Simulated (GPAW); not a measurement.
**RbCl (Fm-3m): dielectric function**

Wanted: the dielectric function of RbCl (Fm-3m), with cost.

Program: GPAW 26.7.0. Level of theory: PBE and many-body steps on it, plane waves. Results are calculated unless marked as measured.

### Step 1. Starting point

It takes space group Fm-3m (No. 225, cubic). The conventional cell has a = 6.579 Å, b = 6.579 Å, c = 6.579 Å, α = 90.00°, β = 90.00°, γ = 90.00°. Nearest to Rb lie 6 Cl at 3.29 Å. Nearest to Cl lie 6 Rb at 3.29 Å. Farther neighbours and most contacts between anions are not listed.

Coordinates:

```cif
data_structure
_symmetry_space_group_name_H-M 'Fm-3m'
_symmetry_Int_Tables_number 225
_cell_length_a 6.5790
_cell_length_b 6.5790
_cell_length_c 6.5790
_cell_angle_alpha 90.000
_cell_angle_beta 90.000
_cell_angle_gamma 90.000
_cell_volume 284.76
loop_
_atom_site_label
_atom_site_type_symbol
_atom_site_symmetry_multiplicity
_atom_site_Wyckoff_symbol
_atom_site_fract_x
_atom_site_fract_y
_atom_site_fract_z
_atom_site_occupancy
Rb1 Rb 4 a 0.00000 0.00000 0.00000 1
Cl1 Cl 4 b 0.50000 0.00000 0.00000 1
```

The cell and positions come from the Crystallography Open Database and are kept as given unless a step says otherwise.

### Step 2. Empty states on the mesh, 8×8×8 mesh, 94 bands

This step: GPAW 26.7.0; DFT, PBE, plane waves, PAW.

The sums over transitions need many empty states on a uniform mesh; this step solves for them.

Contents of run.py:

```python
import json
import numpy as np
from gpaw.mpi import world
from gpaw import GPAW

calc = GPAW('gs.gpw').fixed_density(kpts={'size': (8, 8, 8), 'gamma': True},
    nbands=109,
    convergence={'bands': 94},
    txt='nscf.txt')
calc.write('full.gpw', mode='all')
res = {}
kpts = calc.get_ibz_k_points()
res['kpts'] = kpts
res['eigenvalues'] = [calc.get_eigenvalues(kpt=k) for k in range(len(kpts))]
res['n_electrons'] = calc.get_number_of_electrons()

if world.rank == 0:
    with open('result.json', 'w') as f:
        json.dump(res, f, default=lambda x: x.tolist())
```

On the command line:

```sh
$ mpirun -n 4 gpaw python run.py
```

Numbers of over 12 decimals in the logs are rounded to 6 here.

The program printed:

```text
Diagonalizing LCAO Hamiltonian
Converting LCAO to pw mode
convergence criteria:
- Maximum integral of absolute [eigenst]ate change: 4e-08 eV^2 / valence electron
maximum number of iterations: 100

SCF iterations
|iter     |     time |      energy | eigst |  dens |
|iter:   1|  |             | +4.20 |       |
|iter:   2|  |             | +2.97 |       |
|iter:   3|  |             | +1.78 |       |
[...]
|iter:  13|  |             | -6.85 |       |
|iter:  14|  |             | -7.23 |       |
|iter:  15|  |             | -7.44c|       |
SCF steps: 15
  __  _  _
 | _ |_)|_||  |
 |__||  | ||/\| - 26.7.0

Input parameters:
  mode=PW(ecut=450.000000),
  convergence={'bands': 94},
  gpts=array([24, 24, 24]),
  kpts=MonkhorstPack(size=(8, 8, 8), gamma=True),
  maxiter=100,
  nbands=109,
  occupations=Occupations(name='fermi-dirac', width=0.001, fixmagmom=False),
  parallel={},
  xc=XC(name='PBE')
# Writing to full.gpw (mode='all')
  [... matrices ...]

timing:  # [seconds]
  Total: 0.060  # ━━━━━━━━━━━━━━━━━━━━━━━━━━━━━━━━━━━━━━━━━━━━━━━━━━━━━━━━━━━
```

Wall time 45 s (4 MPI ranks of Arm Neoverse V1, shared host); peak memory 0.75 GiB; 3 min of CPU time.

Numbers from this step:

```
gap                                                           : 5.005 eV
k of the valence top                                          : 0, 0, 0
k of the conduction bottom                                    : 0, 0, 0
least direct gap                                              : 5.005 eV
k points computed                                             : 29
lowest point of the top converged band, above the valence top : 61.6675 eV
```

On this mesh the gap is 5.005 eV.

### Step 3. RPA response

The response function is computed on a frequency grid, with local fields up to the given cutoff.

This step: linear response, RPA, on PBE, plane waves, PAW.

Contents of run.py:

```python
import json
import numpy as np
from gpaw.mpi import world
from gpaw.response.df import DielectricFunction

df = DielectricFunction('full.gpw',
    ecut=50,
    nbands=94,
    eta=0.2,
    frequencies={'type': 'nonlinear', 'domega0': 0.05, 'omega2': 10.0},
    intraband=False,
    txt='df.txt')
res = {'optical': {}, 'eels': []}
for d in 'x':
    y0, y = df.get_dielectric_function(direction=d, xc='RPA', filename=None)
    res['optical'][d] = [y0.real, y0.imag, y.real, y.imag]
res['w'] = df.get_frequencies()
for q_c in [[0.125, 0, 0], [0.25, 0, 0], [0.5, 0, 0], [0.75, 0, 0], [1.25, 0, 0]]:
    res['eels'].append(df.get_eels_spectrum(q_c=q_c, xc='RPA', filename=None))

if world.rank == 0:
    with open('result.json', 'w') as f:
        json.dump(res, f, default=lambda x: x.tolist())
```

On the command line:

```sh
$ mpirun -n 4 gpaw python run.py
```

The program printed:

```text
Using integrator: PointIntegrator
NonLinearFrequencyDescriptor(from 0.000 to 89.204 eV, 381 points)
Nonperiodic BCs:  [False False False]
Using integrator: PointIntegrator
NonLinearFrequencyDescriptor(from 0.000 to 89.204 eV, 381 points)
Nonperiodic BCs:  [False False False]

Calculating chi0 body with:
    Ground state adapter containing:
    Number of spins: 1
    Number of kpoints: 512
    Number of irreducible kpoints: 29
    Number of completely occupied states: 8
    Number of partially occupied states: 8
    Occupied states memory: 1.6875 M / cpu

    Linear response parametrization:
    q_c: [0.0, 0.0, 0.0]
    Number of frequency points: 381
    Planewave cutoff: 50.0
    Number of bands: 94
    Number of planewaves: 59
    Broadening (eta): 0.2
    comm.size: 4
    kncomm.size: 4
    blockcomm.size: 1

    Memory estimate of potentially large arrays:
        chi0_wGG: 20.237137 M / cpu
Integrating chi0 body.

Symmetries of q_c:
    Direct symmetries (Uq -> q): 48
    Indirect symmetries (TUq -> q): 0
In total 48 allowed symmetries.

  [... matrices ...]
29 groups of equivalent kpoints. 94.3359375% reduction.

Integral kind: spectral function

Calculating chi0 optical extensions with:
    Ground state adapter containing:
    Number of spins: 1
    Number of kpoints: 512
    Number of irreducible kpoints: 29
    Number of completely occupied states: 8
    Number of partially occupied states: 8
    Occupied states memory: 1.6875 M / cpu

    Linear response parametrization:
    Number of frequency points: 381
    Planewave cutoff: 50.0
    Number of bands: 94
    Number of planewaves: 59
    Broadening (eta): 0.2
Integrating chi0 head and wings.

Symmetries of q_c:
    Direct symmetries (Uq -> q): 48
    Indirect symmetries (TUq -> q): 0
In total 48 allowed symmetries.

  [... matrices ...]
29 groups of equivalent kpoints. 94.3359375% reduction.

Integral kind: spectral function wings

Calculating chi0 body with:
    Ground state adapter containing:
    Number of spins: 1
    Number of kpoints: 512
    Number of irreducible kpoints: 29
    Number of completely occupied states: 8
    Number of partially occupied states: 8
    Occupied states memory: 1.6875 M / cpu

    Linear response parametrization:
    q_c: [0.125, 0.0, 0.0]
    Number of frequency points: 381
    Planewave cutoff: 50.0
    Number of bands: 94
    Number of planewaves: 59
    Broadening (eta): 0.2
    comm.size: 4
    kncomm.size: 4
    blockcomm.size: 1

    Memory estimate of potentially large arrays:
        chi0_wGG: 20.237137 M / cpu
Integrating chi0 body.

Symmetries of q_c:
    Direct symmetries (Uq -> q): 6
    Indirect symmetries (TUq -> q): 0
In total 6 allowed symmetries.

  [... matrices ...]
120 groups of equivalent kpoints. 76.5625% reduction.

Integral kind: spectral function

[... 4 further calls ...]
```

Run time: 36 s. Hardware: 4 MPI ranks; peak memory 1.1 GiB.

Numbers from this step:

* ε at zero frequency: 2.185
* the same without local fields: 2.585

The static value is 2.18.

The ε₂ has structure finer than the step of the table below, so its rows give means over 1 eV, whole bins alone (the curve runs from 0 to 39.8 eV). Peaks (eV: height): xx, no local fields 8.0: 2.75, 10.0: 3.50, 15.4: 2.90, 17.8: 2.42; xx, local fields 8.0: 2.03, 10.2: 2.20, 17.0: 1.48, 20.4: 1.14.

RPA, broadening 0.2 eV. The ε₂ by photon energy; means over each step:

| photon energy (eV) | xx, no local fields | xx, local fields |
| --- | --- | --- |
| 1 | 0.00702 | 0.00503 |
| 2 | 0.0156 | 0.0112 |
| 3 | 0.0287 | 0.0209 |
| 4 | 0.0576 | 0.0432 |
| 5 | 0.255 | 0.214 |
| 6 | 0.808 | 0.636 |
| 7 | 1.84 | 1.22 |
| 8 | 2.45 | 1.78 |
| 9 | 1.72 | 1.07 |
| 10 | 3.09 | 1.87 |
| 11 | 1.98 | 1.86 |
| 12 | 0.959 | 0.913 |
| 13 | 1.00 | 0.695 |
| 14 | 1.04 | 0.588 |
| 15 | 2.25 | 0.669 |
| 16 | 2.06 | 1.08 |
| 17 | 1.50 | 1.34 |
| 18 | 2.15 | 1.10 |
| 19 | 1.50 | 0.922 |
| 20 | 1.30 | 0.939 |
| 21 | 0.771 | 0.926 |
| 22 | 0.510 | 0.853 |
| 23 | 0.427 | 0.679 |
| 24 | 0.316 | 0.670 |
| 25 | 0.186 | 0.574 |
| 26 | 0.174 | 0.375 |
| 27 | 0.225 | 0.362 |
| 28 | 0.211 | 0.353 |
| 29 | 0.143 | 0.393 |
| 30 | 0.111 | 0.310 |
| 31 | 0.104 | 0.297 |
| 32 | 0.0769 | 0.254 |
| 33 | 0.0756 | 0.214 |
| 34 | 0.0517 | 0.242 |
| 35 | 0.0352 | 0.160 |
| 36 | 0.0373 | 0.128 |
| 37 | 0.0368 | 0.101 |
| 38 | 0.0414 | 0.0970 |
| 39 | 0.0345 | 0.0940 |

The loss function, xx has structure finer than the step of the table below, so its rows give means over 1 eV, whole bins alone (the curve runs from 0 to 39.8 eV). Peaks (eV: height): 8.4: 0.351, 11.8: 0.809, 25.2: 1.24, 29.6: 0.780.

Optical limit, local fields. The loss function, xx by energy loss; means over each step:

| energy loss (eV) | loss function, xx |
| --- | --- |
| 1 | 0.00104 |
| 2 | 0.00223 |
| 3 | 0.00387 |
| 4 | 0.00702 |
| 5 | 0.0268 |
| 6 | 0.0712 |
| 7 | 0.125 |
| 8 | 0.244 |
| 9 | 0.225 |
| 10 | 0.241 |
| 11 | 0.457 |
| 12 | 0.660 |
| 13 | 0.436 |
| 14 | 0.340 |
| 15 | 0.235 |
| 16 | 0.312 |
| 17 | 0.418 |
| 18 | 0.564 |
| 19 | 0.611 |
| 20 | 0.535 |
| 21 | 0.686 |
| 22 | 0.784 |
| 23 | 0.823 |
| 24 | 0.829 |
| 25 | 1.07 |
| 26 | 0.825 |
| 27 | 0.694 |
| 28 | 0.605 |
| 29 | 0.668 |
| 30 | 0.639 |
| 31 | 0.585 |
| 32 | 0.542 |
| 33 | 0.417 |
| 34 | 0.490 |
| 35 | 0.367 |
| 36 | 0.262 |
| 37 | 0.199 |
| 38 | 0.171 |
| 39 | 0.162 |

The -Im 1/eps(q) has structure finer than the step of the table below, so its rows give means over 2 eV, whole bins alone (the curve runs from 0 to 39.8 eV). Peaks (eV: height): q = 0.207 1/A 8.6: 0.336, 11.8: 0.772, 25.2: 1.23, 29.6: 0.770; q = 0.414 1/A 11.8: 0.671, 18.8: 0.634, 25.2: 1.15, 29.6: 0.762; q = 0.827 1/A 11.6: 0.455, 18.6: 0.619, 25.2: 0.908, 29.6: 0.709; q = 1.241 1/A 13.6: 0.257, 18.0: 0.471, 25.2: 0.667, 31.8: 0.577; q = 2.068 1/A 27.2: 0.387, 32.0: 0.387.

RPA, local fields; q along the first reciprocal vector. The -Im 1/eps(q) by energy loss; means over each step:

| energy loss (eV) | q = 0.207 1/A | q = 0.414 1/A | q = 0.827 1/A | q = 1.241 1/A | q = 2.068 1/A |
| --- | --- | --- | --- | --- | --- |
| 2 | 0.00222 | 0.00204 | 0.00155 | 0.00105 | 4.1e-4 |
| 4 | 0.00753 | 0.00620 | 0.00413 | 0.00265 | 0.00101 |
| 6 | 0.0673 | 0.0554 | 0.0270 | 0.0128 | 0.00494 |
| 8 | 0.223 | 0.210 | 0.161 | 0.0950 | 0.0297 |
| 10 | 0.250 | 0.231 | 0.180 | 0.115 | 0.0488 |
| 12 | 0.576 | 0.534 | 0.380 | 0.217 | 0.0504 |
| 14 | 0.331 | 0.329 | 0.292 | 0.208 | 0.0677 |
| 16 | 0.315 | 0.338 | 0.366 | 0.294 | 0.103 |
| 18 | 0.565 | 0.572 | 0.569 | 0.442 | 0.125 |
| 20 | 0.595 | 0.582 | 0.531 | 0.433 | 0.185 |
| 22 | 0.778 | 0.771 | 0.708 | 0.586 | 0.242 |
| 24 | 0.856 | 0.824 | 0.743 | 0.626 | 0.252 |
| 26 | 0.877 | 0.837 | 0.733 | 0.626 | 0.303 |
| 28 | 0.619 | 0.620 | 0.599 | 0.578 | 0.359 |
| 30 | 0.638 | 0.635 | 0.595 | 0.539 | 0.325 |
| 32 | 0.515 | 0.518 | 0.511 | 0.509 | 0.350 |
| 34 | 0.439 | 0.439 | 0.429 | 0.451 | 0.362 |
| 36 | 0.255 | 0.258 | 0.277 | 0.320 | 0.318 |
| 38 | 0.167 | 0.174 | 0.205 | 0.250 | 0.293 |

### Step 4. ALDA response

This step: linear response, ALDA, on PBE, plane waves, PAW.

Edit run.py of step 3 so:

```diff
@@ -14,7 +14,7 @@
 for d in 'x':
-    y0, y = df.get_dielectric_function(direction=d, xc='RPA', filename=None)
+    y0, y = df.get_dielectric_function(direction=d, xc='ALDA', filename=None)
     res['optical'][d] = [y0.real, y0.imag, y.real, y.imag]
 res['w'] = df.get_frequencies()
-for q_c in [[0.125, 0, 0], [0.25, 0, 0], [0.5, 0, 0], [0.75, 0, 0], [1.25, 0, 0]]:
-    res['eels'].append(df.get_eels_spectrum(q_c=q_c, xc='RPA', filename=None))
+for q_c in [[0.5, 0, 0]]:
+    res['eels'].append(df.get_eels_spectrum(q_c=q_c, xc='ALDA', filename=None))
```

On the command line:

```sh
$ mpirun -n 4 gpaw python run.py
```

The program printed:

```text
Using integrator: PointIntegrator
NonLinearFrequencyDescriptor(from 0.000 to 89.204 eV, 381 points)
Nonperiodic BCs:  [False False False]
Using integrator: PointIntegrator
NonLinearFrequencyDescriptor(from 0.000 to 89.204 eV, 381 points)
Nonperiodic BCs:  [False False False]

Calculating chi0 body with:
    Ground state adapter containing:
    Number of spins: 1
    Number of kpoints: 512
    Number of irreducible kpoints: 29
    Number of completely occupied states: 8
    Number of partially occupied states: 8
    Occupied states memory: 1.6875 M / cpu

    Linear response parametrization:
    q_c: [0.0, 0.0, 0.0]
    Number of frequency points: 381
    Planewave cutoff: 50.0
    Number of bands: 94
    Number of planewaves: 59
    Broadening (eta): 0.2
    comm.size: 4
    kncomm.size: 4
    blockcomm.size: 1

    Memory estimate of potentially large arrays:
        chi0_wGG: 20.237137 M / cpu
Integrating chi0 body.

Symmetries of q_c:
    Direct symmetries (Uq -> q): 48
    Indirect symmetries (TUq -> q): 0
In total 48 allowed symmetries.

  [... matrices ...]
29 groups of equivalent kpoints. 94.3359375% reduction.

Integral kind: spectral function

Calculating chi0 optical extensions with:
    Ground state adapter containing:
    Number of spins: 1
    Number of kpoints: 512
    Number of irreducible kpoints: 29
    Number of completely occupied states: 8
    Number of partially occupied states: 8
    Occupied states memory: 1.6875 M / cpu

    Linear response parametrization:
    Number of frequency points: 381
    Planewave cutoff: 50.0
    Number of bands: 94
    Number of planewaves: 59
    Broadening (eta): 0.2
Integrating chi0 head and wings.

Symmetries of q_c:
    Direct symmetries (Uq -> q): 48
    Indirect symmetries (TUq -> q): 0
[...]
(0,0)   1.00000000  0.99999744  yes
      (1,-1)  0.00000000  0.00000000  yes
      (1,0)   0.00000000  0.00000000  yes
[...]
In total: 1.000000 of the surface norm square is covered on average
      In total: 1.000000 of the surface norm square could be covered on average

    RSHE of atom 1
      (l,m)   max weight  avg weight  included
[...]
In total: 1.000000 of the surface norm square is covered on average
      In total: 1.000000 of the surface norm square could be covered on average

  [... matrices ...]

Calculating chi0 body with:
    Ground state adapter containing:
    Number of spins: 1
    Number of kpoints: 512
    Number of irreducible kpoints: 29
    Number of completely occupied states: 8
    Number of partially occupied states: 8
    Occupied states memory: 1.6875 M / cpu

    Linear response parametrization:
    q_c: [0.5, 0.0, 0.0]
    Number of frequency points: 381
    Planewave cutoff: 50.0
    Number of bands: 94
    Number of planewaves: 52
    Broadening (eta): 0.2
    comm.size: 4
    kncomm.size: 4
    blockcomm.size: 1

    Memory estimate of potentially large arrays:
        chi0_wGG: 15.719970703125 M / cpu
Integrating chi0 body.

Symmetries of q_c:
    Direct symmetries (Uq -> q): 12
    Indirect symmetries (TUq -> q): 0
In total 12 allowed symmetries.

  [... matrices ...]
65 groups of equivalent kpoints. 87.3046875% reduction.

Integral kind: spectral function

Calculating ALDA kernel
Calculating f(G)
    Calculating PAW corrections

    RSHE of atom 0
      (l,m)   max weight  avg weight  included
[...]
[... further lines of this kind ...]
      In total: 1.000000 of the surface norm square is covered on average
      In total: 1.000000 of the surface norm square could be covered on average

    RSHE of atom 1
      (l,m)   max weight  avg weight  included
[...]
(4,-2)  0.00000000  0.00000000  yes
      (4,-1)  0.00000000  0.00000000  yes
      In total: 1.000000 of the surface norm square is covered on average
      In total: 1.000000 of the surface norm square could be covered on average
```

The job ended after 12 s (4 MPI ranks; peak memory 1.2 GiB; 49 s of CPU time).

This step gave:

```
ε at zero frequency           : 2.311
the same without local fields : 2.585
```

The static value is 2.31.

### Step 5. RPA response, local-field cutoff (8×8×8 mesh, 94 bands, screening to 15 eV, broadening 0.2 eV)

This step: linear response, RPA, on PBE, plane waves, PAW.

Edit run.py of step 4 so:

```diff
@@ -6,3 +6,3 @@
 df = DielectricFunction('full.gpw',
-    ecut=50,
+    ecut=15,
     nbands=94,
@@ -14,3 +14,3 @@
 for d in 'x':
-    y0, y = df.get_dielectric_function(direction=d, xc='ALDA', filename=None)
+    y0, y = df.get_dielectric_function(direction=d, xc='RPA', filename=None)
     res['optical'][d] = [y0.real, y0.imag, y.real, y.imag]
@@ -18,3 +18,3 @@
 for q_c in [[0.5, 0, 0]]:
-    res['eels'].append(df.get_eels_spectrum(q_c=q_c, xc='ALDA', filename=None))
+    res['eels'].append(df.get_eels_spectrum(q_c=q_c, xc='RPA', filename=None))
```

On the command line:

```sh
$ mpirun -n 4 gpaw python run.py
```

The program printed:

```text
Using integrator: PointIntegrator
NonLinearFrequencyDescriptor(from 0.000 to 89.204 eV, 381 points)
Nonperiodic BCs:  [False False False]
Using integrator: PointIntegrator
NonLinearFrequencyDescriptor(from 0.000 to 89.204 eV, 381 points)
Nonperiodic BCs:  [False False False]

Calculating chi0 body with:
    Ground state adapter containing:
    Number of spins: 1
    Number of kpoints: 512
    Number of irreducible kpoints: 29
    Number of completely occupied states: 8
    Number of partially occupied states: 8
    Occupied states memory: 1.6875 M / cpu

    Linear response parametrization:
    q_c: [0.0, 0.0, 0.0]
    Number of frequency points: 381
    Planewave cutoff: 15.0
    Number of bands: 94
    Number of planewaves: 15
    Broadening (eta): 0.2
    comm.size: 4
    kncomm.size: 4
    blockcomm.size: 1

    Memory estimate of potentially large arrays:
        chi0_wGG: 1.308060 M / cpu
Integrating chi0 body.

Symmetries of q_c:
    Direct symmetries (Uq -> q): 48
    Indirect symmetries (TUq -> q): 0
In total 48 allowed symmetries.

  [... matrices ...]
29 groups of equivalent kpoints. 94.3359375% reduction.

Integral kind: spectral function

Calculating chi0 optical extensions with:
    Ground state adapter containing:
    Number of spins: 1
    Number of kpoints: 512
    Number of irreducible kpoints: 29
    Number of completely occupied states: 8
    Number of partially occupied states: 8
    Occupied states memory: 1.6875 M / cpu

    Linear response parametrization:
    Number of frequency points: 381
    Planewave cutoff: 15.0
    Number of bands: 94
    Number of planewaves: 15
    Broadening (eta): 0.2
Integrating chi0 head and wings.

Symmetries of q_c:
    Direct symmetries (Uq -> q): 48
    Indirect symmetries (TUq -> q): 0
In total 48 allowed symmetries.

  [... matrices ...]
29 groups of equivalent kpoints. 94.3359375% reduction.

Integral kind: spectral function wings

Calculating chi0 body with:
    Ground state adapter containing:
    Number of spins: 1
    Number of kpoints: 512
    Number of irreducible kpoints: 29
    Number of completely occupied states: 8
    Number of partially occupied states: 8
    Occupied states memory: 1.6875 M / cpu

    Linear response parametrization:
    q_c: [0.5, 0.0, 0.0]
    Number of frequency points: 381
    Planewave cutoff: 15.0
    Number of bands: 94
    Number of planewaves: 8
    Broadening (eta): 0.2
    comm.size: 4
    kncomm.size: 4
    blockcomm.size: 1

    Memory estimate of potentially large arrays:
        chi0_wGG: 0.3720703125 M / cpu
Integrating chi0 body.

Symmetries of q_c:
    Direct symmetries (Uq -> q): 12
    Indirect symmetries (TUq -> q): 0
In total 12 allowed symmetries.

  [... matrices ...]
65 groups of equivalent kpoints. 87.3046875% reduction.

Integral kind: spectral function
```

Wall time 10 s (4 MPI ranks); peak memory 0.98 GiB.

Numbers from this step:

| Quantity | Value |
| --- | --- |
| ε at zero frequency | 2.240 |
| the same without local fields | 2.585 |

The static value is 2.24.

(Part 1 of 2 ends here.)

[Paths, hosts, dates, memory and timing lines, banners, echoed tables and standing remarks are left out of the program output.]

[Logs are printed without paths, hosts, clocks, repeated set-up lines and the standing remarks that a program may print on its own settings, such as how far it seeks lower states.]

[Runs of the session that timed out or met a known fault of the program may be left out.]

[Hosts, paths, dates, database ids (printed as entryN), source tags and the programs' standing remarks are cut or masked in the printed files.]
